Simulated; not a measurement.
**RaF2: band edges against volume**

Aim: follow the gap, extrema and masses of RaF2 with volume.

Method: DFT PBEsol, scalar-relativistic, plane waves, PAW.

Report form: the programs' logs are mostly left out.

The database entry behind the starting cell is an old determination (1936), so it need not match the best structure at ambient conditions.

## 1. The starting structure

It takes space group Fm-3m (No. 225, cubic). The conventional cell has a = 6.368 Å, b = 6.368 Å, c = 6.368 Å, α = 90.00°, β = 90.00°, γ = 90.00°. Ra has 8 F at 2.76 Å nearest. F has 4 Ra at 2.76 Å nearest. Farther neighbours and most contacts between anions are not listed.

Coordinates:

```cif
data_structure
_symmetry_space_group_name_H-M 'P 1'
_symmetry_Int_Tables_number 1
_cell_length_a 4.5029
_cell_length_b 4.5029
_cell_length_c 4.5029
_cell_angle_alpha 60.000
_cell_angle_beta 60.000
_cell_angle_gamma 60.000
_cell_volume 64.56
loop_
_atom_site_label
_atom_site_type_symbol
_atom_site_fract_x
_atom_site_fract_y
_atom_site_fract_z
_atom_site_occupancy
Ra1 Ra 0.00000 0.00000 0.00000 1
F2 F 0.25000 0.25000 0.25000 1
F3 F 0.75000 0.75000 0.75000 1
```

## 2. The cell as tabulated

The cell keeps its given size, so that the results do not carry the functional's error in volume. Symmetry or small forces leave the ions in place.

The input, input.yaml:

```yaml
crystal:
  lattice:
    - [0.0, 3.184, 3.184]
    - [3.184, 0.0, 3.184]
    - [3.184, 3.184, 0.0]
  atoms:
    - { symbol: Ra, position: [0.0, 0.0, 0.0] }
    - { symbol: F, position: [0.25, 0.25, 0.25] }
    - { symbol: F, position: [0.75, 0.75, 0.75] }
kpoints:
  mp_grid: { grid: [6, 6, 6] }
hamiltonian:
  xc: pbesol
scf:
  occupations: { method: gaussian, width: 0.02 }
output:
  forces: true
  stress: true
  eigenvalues: true
  populations: true
  write_density: true
  write_potential: true
  elf: true
  volumetric_format: npy
```

Launch:

```sh
> dft run input.yaml --threads 4 --pin off --max-ram 9216MiB --backend cpu --events-out ev --progress --plain --runs-dir out
```

It took 1 s on 4 threads of Arm Neoverse V2, shared host; peak memory 0.43 GiB; 3.4 s of CPU time.

This step gave:

```
free energy                         : -16792.0416 eV
pressure                            : -0.9616 GPa
energy per atom                     : -5597.3472 eV
volume per atom                     : 21.52 Å³/atom
VBM k                               : 0.1667, 0.3333, -0.5
CBM k                               : 0, 0, 0
gap on the ground-state mesh        : 5.969 eV
direct gap on the ground-state mesh : 6.114 eV
```

ELF in the ac plane of a cell with a along [110], b along [-110] and c along [001] of the cube at fractional y = 0.000, with atoms of Ra and F within 0.2 Å of it. It is the smooth field of the valence electrons, not physical close to the nuclei.

Values, 9 rows by 16 columns, each cell a mean:
```
0.31 0.63 0.30 0.20 0.26 0.21 0.59 0.40 0.31 0.63 0.30 0.20 0.26 0.21 0.59 0.40
0.65 0.35 0.31 0.73 0.73 0.47 0.26 0.59 0.65 0.35 0.31 0.73 0.73 0.47 0.26 0.59
0.10 0.07 0.52 0.74 0.71 0.66 0.15 0.08 0.10 0.07 0.52 0.74 0.71 0.66 0.15 0.08
0.00 0.03 0.22 0.44 0.48 0.29 0.06 0.01 0.00 0.03 0.22 0.44 0.48 0.29 0.06 0.01
0.00 0.01 0.03 0.06 0.07 0.04 0.01 0.00 0.00 0.01 0.03 0.06 0.07 0.04 0.01 0.00
0.01 0.04 0.31 0.59 0.63 0.42 0.10 0.01 0.01 0.04 0.31 0.59 0.63 0.42 0.10 0.01
0.21 0.10 0.51 0.74 0.68 0.66 0.14 0.16 0.21 0.10 0.51 0.74 0.68 0.66 0.14 0.16
0.67 0.46 0.27 0.65 0.71 0.36 0.34 0.66 0.67 0.46 0.27 0.65 0.71 0.36 0.34 0.66
0.18 0.59 0.37 0.12 0.13 0.21 0.64 0.29 0.18 0.59 0.37 0.12 0.13 0.21 0.64 0.29
```
Columns run along a (9.0 Å), rows up along c (6.4 Å), edges of the conventional cell, whose origin can differ from the input's. Atoms in or near the plane, at fractional coordinates: Ra at (0.00, 0.00), Ra at (0.50, 0.00), F at (0.25, 0.25), F at (0.75, 0.25), F at (0.25, 0.75), F at (0.75, 0.75).

Electrostatic potential energy in the ac plane of a cell with a along [110], b along [-110] and c along [001] of the cube at fractional y = 0.000, with atoms of Ra and F within 0.2 Å of it. With pseudopotentials it is smooth inside the atoms' cores, unlike the true potential.

Ten even steps from '_' (-85 eV) to '@' (12 eV), each cell a mean:
```
##__==%%@@@@@@@@@@%%==__##==..##@@@@@@@@@@@@##__==
__--##@@@@@@@@@@@@@@##--__..++%%@@@@@@@@@@@@%%++..
##%%%%@@@@%%##%%@@@@%%%%####%%@@@@@@####@@@@@@%%##
@@@@@@@@%%++++++@@@@@@@@@@@@@@@@@@##++++##@@@@@@@@
@@@@@@@@%%++++++@@@@@@@@@@@@@@@@@@##++++##@@@@@@@@
@@@@@@@@@@%%##%%@@@@@@@@@@@@@@@@@@@@####@@@@@@@@@@
@@@@@@@@@@@@@@@@@@@@@@@@@@@@@@@@@@@@@@@@@@@@@@@@@@
@@@@@@@@@@@@@@@@@@@@@@@@@@@@@@@@@@@@@@@@@@@@@@@@@@
@@@@@@@@@@@@@@@@@@@@@@@@@@@@@@@@@@@@@@@@@@@@@@@@@@
@@@@@@@@@@@@@@@@@@@@@@@@@@@@@@@@@@@@@@@@@@@@@@@@@@
@@@@@@@@@@@@@@@@@@@@@@@@@@@@@@@@@@@@@@@@@@@@@@@@@@
@@@@@@@@@@**++**@@@@@@@@@@@@@@@@@@%%****%%@@@@@@@@
@@@@@@@@%%++==++%%@@@@@@@@@@@@@@@@**++++##@@@@@@@@
%%%%@@@@@@**++**@@@@@@%%%%%%@@@@@@%%++++%%@@@@@@%%
==**%%@@@@@@%%@@@@@@%%**==++##%%@@@@@@@@@@@@%%##++
..__**%%@@@@@@@@@@%%**__::__--%%@@@@@@@@@@@@##--__
@@::==%%@@@@@@@@@@%%--::@@##__##@@@@@@@@@@@@##__##
```
Columns run along a (9.0 Å; values clipped at the 3rd and 97th percentile), rows up along c (6.4 Å), edges of the conventional cell, whose origin can differ from the input's. Atoms in or near the plane, at fractional coordinates: Ra at (0.00, 0.00), Ra at (0.50, 0.00), F at (0.25, 0.25), F at (0.75, 0.25), F at (0.25, 0.75), F at (0.75, 0.75).

Valence density in the ac plane of a cell with a along [110], b along [-110] and c along [001] of the cube at fractional y = 0.000, with atoms of Ra and F within 0.2 Å of it. It is the smooth field of the valence electrons, not physical close to the nuclei.

Values in e/Å³, 9 rows by 16 columns, each cell a mean:
```
 7  2  0  0  0  0  1  5  7  2  0  0  0  0  1  5
 1  0  0  3  4  1  0  1  1  0  0  3  4  1  0  1
 0  0  0  5  7  1  0  0  0  0  0  5  7  1  0  0
 0  0  0  0  0  0  0  0  0  0  0  0  0  0  0  0
 0  0  0  0  0  0  0  0  0  0  0  0  0  0  0  0
 0  0  0  1  1  0  0  0  0  0  0  1  1  0  0  0
 0  0  0  6  8  1  0  0  0  0  0  6  8  1  0  0
 1  0  0  2  2  0  0  1  1  0  0  2  2  0  0  1
11  2  0  0  0  0  1  7 11  2  0  0  0  0  1  7
```
Columns run along a (9.0 Å), rows up along c (6.4 Å), edges of the conventional cell, whose origin can differ from the input's. Atoms in or near the plane, at fractional coordinates: Ra at (0.00, 0.00), Ra at (0.50, 0.00), F at (0.25, 0.25), F at (0.75, 0.25), F at (0.25, 0.75), F at (0.75, 0.75).

## 3. Curvature at the band edges

The curvature is taken from levels at small steps around each extremum, in 13 directions and at two step lengths.

input.yaml, the sections that differ from step 2:

```yaml
scf:
  occupations: { method: gaussian, width: 0.01 }
  n_extra_bands: 9
output:
  eigenvalues: true
  eigenstates:
    kpoints:
      - [0.0, 0.0, 0.0]
      - [0.0, 0.004053995, 0.004053995]
      - [0.004053995, 0.0, 0.004053995]
      - [0.004053995, 0.004053995, 0.0]
      - [0.002866607, 0.002866607, 0.005733214]
      - [-0.002866607, 0.002866607, 0.0]
      - [0.002866607, 0.005733214, 0.002866607]
      - [-0.002866607, 0.0, 0.002866607]
      [... 98 more points cut here ...]
checkpoint:
  read: start.run
  write: ck
  compress: false
  write_wavefunctions: false
  write_every: 100000
# crystal, kpoints, hamiltonian: as in step 2
```

It took 2.4 s on 4 threads; peak memory 0.45 GiB.

This step gave:

* free energy: -16792.0417 eV
* gap: 5.941 eV
* least direct gap at the extrema: 6.114 eV

Principal masses from central differences at 0.008 and 0.03 1/Å; none where several bands meet, where no mass tensor could be fitted or where the gap at the point is too small for a parabola. Band extrema:

| band | point | k1 | k2 | k3 | valleys in the zone | degeneracy | E - E_VBM (eV) | direct gap there (eV) | m1 (m_e) | m2 (m_e) | m3 (m_e) | DOS mass of one valley (m_e) | conductivity mass (m_e) | non-parabolicity (1/eV) |
| --- | --- | --- | --- | --- | --- | --- | --- | --- | --- | --- | --- | --- | --- | --- |
| conduction | Γ | 0 | 0 | 0 | 1 | 1 | 5.941 | 6.114 | 0.412 | 0.412 | 0.412 | 0.412 | 0.412 | - |
| valence | Γ-K 0.65 | 0 | 0.2441 | -0.2441 | 12 | 1 | 0 | 8.042 | 2.44 | 3.02 | 7.57 | 3.82 | 3.43 | - |

Cartesian directions of the cell. Directional masses, by row:

| band | point | branch from the edge | offset from the edge (eV) | m along 100 (m_e) | m along 010 (m_e) | m along 001 (m_e) | m along 110 (m_e) | m along 101 (m_e) | m along 011 (m_e) | m along 111 (m_e) |
| --- | --- | --- | --- | --- | --- | --- | --- | --- | --- | --- |
| conduction | Γ | 1 | 0 | 0.412 | 0.412 | 0.412 | 0.412 | 0.412 | 0.412 | 0.412 |
| valence | Γ-K 0.65 | 1 | 0 | 3.02 | 3.69 | 3.69 | 3.32 | 3.32 | 7.58 | 5.04 |

The band alignment (eV, zero at the valence-band maximum):

|  | energy (eV) |
| --- | --- |
| conduction Γ | 5.94 |
| valence Γ-K 0.65 | 0.00 |

The refined gap is 5.941 eV, 28 meV under the value on the ground-state mesh, which misses an extremum. Spin–orbit coupling is left out, and with these heavy atoms it can move the edges and change the masses.

## 4. Another volume, V/V0 1.05

The next volume of the series.

The cell differs from the one that the last finished run ended in (a 4.503 → 4.577 Å, b 4.503 → 4.577 Å, c 4.503 → 4.577 Å).

The input, input.yaml:

```yaml
crystal:
  lattice:
    - [0.0, 3.2362060001, 3.2362060001]
    - [3.2362060001, 0.0, 3.2362060001]
    - [3.2362060001, 3.2362060001, 0.0]
  atoms:
    - { symbol: Ra, position: [0.0, 0.0, 0.0] }
    - { symbol: F, position: [0.25, 0.25, 0.25] }
    - { symbol: F, position: [0.75, 0.75, 0.75] }
kpoints:
  mp_grid: { grid: [6, 6, 6] }
hamiltonian:
  xc: pbesol
scf:
  occupations: { method: gaussian, width: 0.02 }
output:
  forces: true
  stress: true
  eigenvalues: true
```

Elapsed: 0.9 s, on 4 threads; peak memory 0.45 GiB; 3 s of CPU time.

This step gave:

* free energy: -16791.9986 eV
* pressure: -3.196 GPa
* energy per atom: -5597.3329 eV
* volume per atom: 22.60 Å³/atom
* gap on the ground-state mesh: 5.808 eV
* direct gap on the ground-state mesh: 5.909 eV

At this level the gap is 5.81 eV on the k-mesh of the self-consistent run, which can miss the band edges.

## 5. Band mesh and path, V/V0 1.05

Transport needs the bands over the whole zone. They are solved at fixed density on 12×12×12 points, with empty bands.

input.yaml, the sections that differ from step 4:

```yaml
kpoints:
  mp_grid: { grid: [6, 6, 6] }
  band_path:
    path:
      - [[0.0, 0.0, 0.0], [0.5, 0.0, 0.5], [0.625, 0.25, 0.625]]
      - [[0.375, 0.375, 0.75], [0.0, 0.0, 0.0], [0.5, 0.5, 0.5], [0.5, 0.25, 0.75], [0.5, 0.0, 0.5]]
    npoints: 8
scf:
  occupations: { method: gaussian, width: 0.01 }
  n_extra_bands: 9
output:
  eigenvalues: true
  boltztrap: { nscf_kmesh: [12, 12, 12] }
checkpoint:
  read: start.run
  write: ck
  compress: false
  write_wavefunctions: false
  write_every: 100000
# crystal, hamiltonian: as in step 4
```

Wall time 2.5 s (4 threads); peak memory 0.43 GiB.

Numbers from this step:

| Item | Value |
| --- | --- |
| free energy | -16791.9987 eV |

Electronic bands along the path, in eV, zero at the Fermi level of the run; v1 is the highest filled band, c1 the lowest empty one:

| point | v4 | v3 | v2 | v1 | c1 | c2 | c3 | c4 |
| --- | --- | --- | --- | --- | --- | --- | --- | --- |
| Γ | -4.20 | -3.00 | -3.00 | -3.00 | 2.90 | 6.66 | 6.66 | 8.58 |
| halfway | -3.73 | -3.70 | -2.93 | -2.93 | 4.48 | 5.97 | 7.25 | 7.31 |
| X | -3.25 | -3.12 | -3.05 | -3.05 | 4.26 | 6.15 | 8.42 | 9.47 |
| halfway | -3.19 | -3.13 | -3.10 | -3.06 | 4.32 | 6.26 | 7.94 | 8.65 |
| U | -3.25 | -3.17 | -3.09 | -3.06 | 4.52 | 6.48 | 7.28 | 7.92 |
| jump to K | -3.25 | -3.17 | -3.09 | -3.06 | 4.52 | 6.48 | 7.28 | 7.92 |
| halfway | -3.60 | -3.54 | -3.10 | -2.90 | 4.64 | 6.35 | 6.40 | 7.63 |
| Γ | -4.20 | -3.00 | -3.00 | -3.00 | 2.90 | 6.66 | 6.66 | 8.58 |
| halfway | -3.69 | -3.34 | -3.02 | -3.02 | 4.19 | 6.51 | 6.51 | 7.75 |
| L | -3.60 | -3.16 | -3.01 | -3.01 | 5.73 | 6.21 | 6.46 | 6.46 |
| halfway | -3.58 | -3.17 | -3.05 | -2.96 | 4.98 | 6.35 | 6.78 | 7.37 |
| W | -3.21 | -3.16 | -3.16 | -3.16 | 4.51 | 7.08 | 7.08 | 7.08 |
| halfway | -3.22 | -3.14 | -3.14 | -3.08 | 4.37 | 6.39 | 7.63 | 8.18 |
| X | -3.25 | -3.12 | -3.05 | -3.05 | 4.26 | 6.15 | 8.42 | 9.47 |

On this path the gap is indirect, 5.78 eV, with the valence top between K and Γ and the conduction bottom at Γ. The least direct gap is 5.91 eV.

## 6. Effective masses, V/V0 1.05

input.yaml, the sections that differ from step 5:

```yaml
kpoints:
  mp_grid: { grid: [6, 6, 6] }
output:
  eigenvalues: true
  eigenstates:
    kpoints:
      - [0.0, 0.0, 0.0]
      - [0.0, 0.004120465, 0.004120465]
      - [0.004120465, 0.0, 0.004120465]
      - [0.004120465, 0.004120465, 0.0]
      - [0.002913609, 0.002913609, 0.005827218]
      - [-0.002913609, 0.002913609, 0.0]
      - [0.002913609, 0.005827218, 0.002913609]
      - [-0.002913609, 0.0, 0.002913609]
      [... 98 more points cut here ...]
# crystal, hamiltonian, scf, checkpoint: as in step 5
```

Elapsed: 2.5 s, on 4 threads; peak memory 0.46 GiB.

Principal masses from central differences at 0.008 and 0.03 1/Å; none where several bands meet, where no mass tensor could be fitted or where the gap at the point is too small for a parabola. Band extrema:

| band | point | k1 | k2 | k3 | valleys in the zone | degeneracy | E - E_VBM (eV) | direct gap there (eV) | m1 (m_e) | m2 (m_e) | m3 (m_e) | DOS mass of one valley (m_e) | conductivity mass (m_e) | non-parabolicity (1/eV) |
| --- | --- | --- | --- | --- | --- | --- | --- | --- | --- | --- | --- | --- | --- | --- |
| conduction | Γ | 0 | 0 | 0 | 1 | 1 | 5.777 | 5.909 | 0.419 | 0.419 | 0.419 | 0.419 | 0.419 | - |
| valence | Γ-K 0.64 | 0 | 0.2418 | -0.2418 | 12 | 1 | 0 | 7.91 | 3.01 | 3.07 | 7.08 | 4.03 | 3.75 | - |

At V/V0 = 1.05 the gap is 5.78 eV, from Γ–K at 0.64 to Γ, against 5.94 eV (Γ–K at 0.65 to Γ) at 1.

## 7. Another volume, V/V0 1.025

The cell differs from the one that the last finished run ended in (a 4.577 → 4.540 Å, b 4.577 → 4.540 Å, c 4.577 → 4.540 Å).

The input, input.yaml:

```yaml
crystal:
  lattice:
    - [0.0, 3.2103152429, 3.2103152429]
    - [3.2103152429, 0.0, 3.2103152429]
    - [3.2103152429, 3.2103152429, 0.0]
  atoms:
    - { symbol: Ra, position: [0.0, 0.0, 0.0] }
    - { symbol: F, position: [0.25, 0.25, 0.25] }
    - { symbol: F, position: [0.75, 0.75, 0.75] }
kpoints:
  mp_grid: { grid: [6, 6, 6] }
hamiltonian:
  xc: pbesol
scf:
  occupations: { method: gaussian, width: 0.02 }
output:
  forces: true
  stress: true
  eigenvalues: true
```

Run time: 0.85 s. Hardware: 4 threads; peak memory 0.44 GiB.

The run ends at a pressure of -2.16 GPa.

## 8. Bands over the whole zone, V/V0 1.025

input.yaml, the sections that differ from step 7:

```yaml
kpoints:
  mp_grid: { grid: [6, 6, 6] }
  band_path:
    path:
      - [[0.0, 0.0, 0.0], [0.5, 0.0, 0.5], [0.625, 0.25, 0.625]]
      - [[0.375, 0.375, 0.75], [0.0, 0.0, 0.0], [0.5, 0.5, 0.5], [0.5, 0.25, 0.75], [0.5, 0.0, 0.5]]
    npoints: 8
scf:
  occupations: { method: gaussian, width: 0.01 }
  n_extra_bands: 9
output:
  eigenvalues: true
  boltztrap: { nscf_kmesh: [12, 12, 12] }
checkpoint:
  read: start.run
  write: ck
  compress: false
  write_wavefunctions: false
  write_every: 100000
# crystal, hamiltonian: as in step 7
```

The job ended after 2.5 s (4 threads; peak memory 0.43 GiB).

## 9. Curvature at the band edges, V/V0 1.025

input.yaml, the sections that differ from step 8:

```yaml
kpoints:
  mp_grid: { grid: [6, 6, 6] }
output:
  eigenvalues: true
  eigenstates:
    kpoints:
      - [0.0, 0.0, 0.0]
      - [0.0, 0.0040875, 0.0040875]
      - [0.0040875, 0.0, 0.0040875]
      - [0.0040875, 0.0040875, 0.0]
      - [0.002890299, 0.002890299, 0.005780598]
      - [-0.002890299, 0.002890299, 0.0]
      - [0.002890299, 0.005780598, 0.002890299]
      - [-0.002890299, 0.0, 0.002890299]
      [... 98 more points cut here ...]
# crystal, hamiltonian, scf, checkpoint: as in step 8
```

The job ended after 2.4 s (4 threads; peak memory 0.46 GiB; 9.1 s of CPU time).

Principal masses from central differences at 0.008 and 0.03 1/Å; none where several bands meet, where no mass tensor could be fitted or where the gap at the point is too small for a parabola. Band extrema:

| band | point | k1 | k2 | k3 | valleys in the zone | degeneracy | E - E_VBM (eV) | direct gap there (eV) | m1 (m_e) | m2 (m_e) | m3 (m_e) | DOS mass of one valley (m_e) | conductivity mass (m_e) | non-parabolicity (1/eV) |
| --- | --- | --- | --- | --- | --- | --- | --- | --- | --- | --- | --- | --- | --- | --- |
| conduction | Γ | 0 | 0 | 0 | 1 | 1 | 5.859 | 6.009 | 0.408 | 0.408 | 0.408 | 0.408 | 0.408 | - |
| valence | Γ-K 0.65 | 0 | 0.2431 | -0.2431 | 12 | 1 | 0 | 7.979 | 2.73 | 3.02 | 7.27 | 3.91 | 3.59 | - |

At V/V0 = 1.025 the gap is 5.86 eV, from Γ–K at 0.65 to Γ, against 5.78 eV (Γ–K at 0.64 to Γ) at 1.05.

## 10. Another volume, V/V0 0.975

The cell differs from the one that the last finished run ended in (a 4.540 → 4.465 Å, b 4.540 → 4.465 Å, c 4.540 → 4.465 Å).

The input, input.yaml:

```yaml
crystal:
  lattice:
    - [0.0, 3.1572424324, 3.1572424324]
    - [3.1572424324, 0.0, 3.1572424324]
    - [3.1572424324, 3.1572424324, 0.0]
  atoms:
    - { symbol: Ra, position: [0.0, 0.0, 0.0] }
    - { symbol: F, position: [0.25, 0.25, 0.25] }
    - { symbol: F, position: [0.75, 0.75, 0.75] }
kpoints:
  mp_grid: { grid: [6, 6, 6] }
hamiltonian:
  xc: pbesol
scf:
  occupations: { method: gaussian, width: 0.02 }
output:
  forces: true
  stress: true
  eigenvalues: true
```

The job ended after 0.79 s (4 threads; peak memory 0.43 GiB).

The run ends at a pressure of 0.43 GPa.

## 11. Bands over the whole zone, V/V0 0.975

input.yaml, the sections that differ from step 10:

```yaml
kpoints:
  mp_grid: { grid: [6, 6, 6] }
  band_path:
    path:
      - [[0.0, 0.0, 0.0], [0.5, 0.0, 0.5], [0.625, 0.25, 0.625]]
      - [[0.375, 0.375, 0.75], [0.0, 0.0, 0.0], [0.5, 0.5, 0.5], [0.5, 0.25, 0.75], [0.5, 0.0, 0.5]]
    npoints: 8
scf:
  occupations: { method: gaussian, width: 0.01 }
  n_extra_bands: 9
output:
  eigenvalues: true
  boltztrap: { nscf_kmesh: [12, 12, 12] }
checkpoint:
  read: start.run
  write: ck
  compress: false
  write_wavefunctions: false
  write_every: 100000
# crystal, hamiltonian: as in step 10
```

The job ended after 2.4 s (4 threads; peak memory 0.42 GiB; 8.9 s of CPU time).

[end of part 1 of 2]

[Launcher and loader lines and one remark on files are left out of these logs.]

[Logs are printed without paths, hosts, clocks, repeated set-up lines and the standing remarks that a program may print on its own settings, such as how far it seeks lower states.]

[Hosts, paths, dates, database ids (printed as entryN), source tags and the programs' standing remarks are cut or masked in the printed files.]
